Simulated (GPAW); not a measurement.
KClO3 (R3m), O K edge of atom 3, with 1 Cl at 1.51 Å (terminal, site symmetry m). Method: GPAW, LDA, full core hole (charged cell), 10-atom cell with 5.8 Å between holes, 3×3×3 k points, dipole transitions, Gaussian full width 0.9 eV up to 4 eV, rising linearly to 3.5 eV at 25 eV.

```xyz
5
Lattice="2.9120 1.6812 3.0349 -2.9120 1.6812 3.0349 0.0000 -3.3625 3.0349" Properties=species:S:1:pos:R:3 pbc="T T T"
K     0.0000    0.0000    8.9359
Cl    0.0000    0.0000    4.4534
O     0.0000   -1.3992    5.0208
O    -1.2117    0.6996    5.0208
O     1.2117    0.6996    5.0208
```

Energy from the lowest empty level; a common scale on which the isotropic spectrum has a mean of 1 over the first 20 eV.

| E (eV) | curve 1 | curve 2 |
| --- | --- | --- |
| -2.0 | 0.00 | 0.00 |
| -1.5 | 0.00 | 0.00 |
| -1.0 | 0.06 | 0.02 |
| -0.5 | 1.28 | 0.57 |
| 0.0 | 5.62 | 2.51 |
| 0.5 | 5.31 | 2.17 |
| 1.0 | 3.25 | 0.92 |
| 1.5 | 2.64 | 1.78 |
| 2.0 | 1.23 | 1.47 |
| 2.5 | 0.31 | 0.39 |
| 3.0 | 0.30 | 0.40 |
| 3.5 | 0.43 | 0.50 |
| 4.0 | 0.47 | 0.58 |
| 4.5 | 0.46 | 0.78 |
| 5.0 | 0.64 | 0.64 |
| 5.5 | 1.06 | 0.55 |
| 6.0 | 1.14 | 0.51 |
| 6.5 | 1.18 | 0.53 |
| 7.0 | 1.20 | 0.70 |
| 7.5 | 0.98 | 0.75 |
| 8.0 | 0.78 | 0.76 |
| 8.5 | 0.79 | 0.93 |
| 9.0 | 0.88 | 1.12 |
| 9.5 | 0.92 | 1.15 |
| 10.0 | 0.95 | 1.11 |
| 10.5 | 0.97 | 1.14 |
| 11.0 | 0.93 | 1.24 |
| 11.5 | 0.82 | 1.26 |
| 12.0 | 0.69 | 1.20 |
| 12.5 | 0.60 | 1.11 |
| 13.0 | 0.55 | 0.98 |
| 13.5 | 0.52 | 0.79 |
| 14.0 | 0.52 | 0.60 |
| 14.5 | 0.55 | 0.45 |
| 15.0 | 0.61 | 0.37 |
| 15.5 | 0.67 | 0.36 |
| 16.0 | 0.74 | 0.39 |
| 16.5 | 0.80 | 0.47 |
| 17.0 | 0.85 | 0.58 |
| 17.5 | 0.89 | 0.71 |
| 18.0 | 0.92 | 0.84 |
| 18.5 | 0.93 | 0.95 |
| 19.0 | 0.94 | 1.01 |
| 19.5 | 0.95 | 1.03 |
| 20.0 | 0.95 | 1.00 |
| 20.5 | 0.94 | 0.94 |
| 21.0 | 0.93 | 0.89 |
| 21.5 | 0.91 | 0.86 |
| 22.0 | 0.89 | 0.85 |
| 22.5 | 0.87 | 0.85 |
| 23.0 | 0.83 | 0.84 |
| 23.5 | 0.79 | 0.82 |
| 24.0 | 0.75 | 0.78 |
| 24.5 | 0.71 | 0.72 |
| 25.0 | 0.68 | 0.65 |
| 25.5 | 0.66 | 0.60 |
| 26.0 | 0.65 | 0.56 |
| 26.5 | 0.64 | 0.54 |
| 27.0 | 0.64 | 0.53 |
| 27.5 | 0.64 | 0.54 |
| 28.0 | 0.63 | 0.56 |
| 28.5 | 0.62 | 0.58 |
| 29.0 | 0.62 | 0.61 |
| 29.5 | 0.62 | 0.63 |
| 30.0 | 0.62 | 0.63 |
| 30.5 | 0.63 | 0.63 |
| 31.0 | 0.63 | 0.62 |
| 31.5 | 0.63 | 0.60 |
| 32.0 | 0.62 | 0.59 |

**Question.** The curves are for the electric vector along different Cartesian axes of the cell as given, averaged over the symmetry-equivalent atoms. Which is which?

Curve 1: along x (⊥ c) (the other in-plane axis gives the same curve within 3 %), main maxima 0.2 eV (6.48), 6.8 eV (1.22) and 10.5 eV (0.97). Curve 2: along z (c), main maxima 0.2 eV (2.87), 1.7 eV (1.94) and 11.4 eV (1.27). A K edge sees empty p states on the absorber. Each direction probes the empty orbitals that point along it. The holes are only 5.8 Å apart, so the shape is probably not converged with cell size; no larger cell was run here. The mesh is coarse (0.43 Å⁻¹ between points), so small maxima may be mesh ripples.

Wall times in the study that this comes from, which may hold more runs than are used here (GPAW, LDA, KClO3, cutoff 500 eV), all on 2 MPI ranks of Arm Neoverse V1, shared host:

| run | atoms | k-mesh | spectrum's k-mesh | empty bands | core hole | runs | wall time |
| --- | --- | --- | --- | --- | --- | --- | --- |
| SCF | 5 | 6×6×6 | – | – | – | 1 | 29 s |
| SCF | 10 | 3×3×3 | – | – | – | 4 | 31 to 43 s each |
| core-level spectrum | 10 | 3×3×3 | 3×3×3 | 109 | FCH | 1 | 2.3 min |
| core-level spectrum | 10 | 3×3×3 | 3×3×3 | 99 | FCH | 1 | 2.2 min |
| core-level spectrum | 10 | 3×3×3 | 3×3×3 | 103 | FCH | 1 | 2.2 min |
| core-level spectrum | 10 | 3×3×3 | 3×3×3 | 115 | FCH | 1 | 2.9 min |

[Banner, clock and machine lines of the logs are left out without a mark of their own.]

[Logs are printed without paths, hosts, clocks, repeated set-up lines and the standing remarks that a program may print on its own settings, such as how far it seeks lower states.]

[Hosts, paths, dates, database ids (printed as entryN), source tags and the programs' standing remarks are cut or masked in the printed files.]

[Lists of maxima count a maximum above −3 eV only where it reaches 4 % of the highest in the window and stands out from its surroundings by 2 % of it (1.5 % where it reaches 55 %); shoulders and weaker maxima are passed over, and of the rest the first, up to two pre-edge ones and the few strongest are named.]
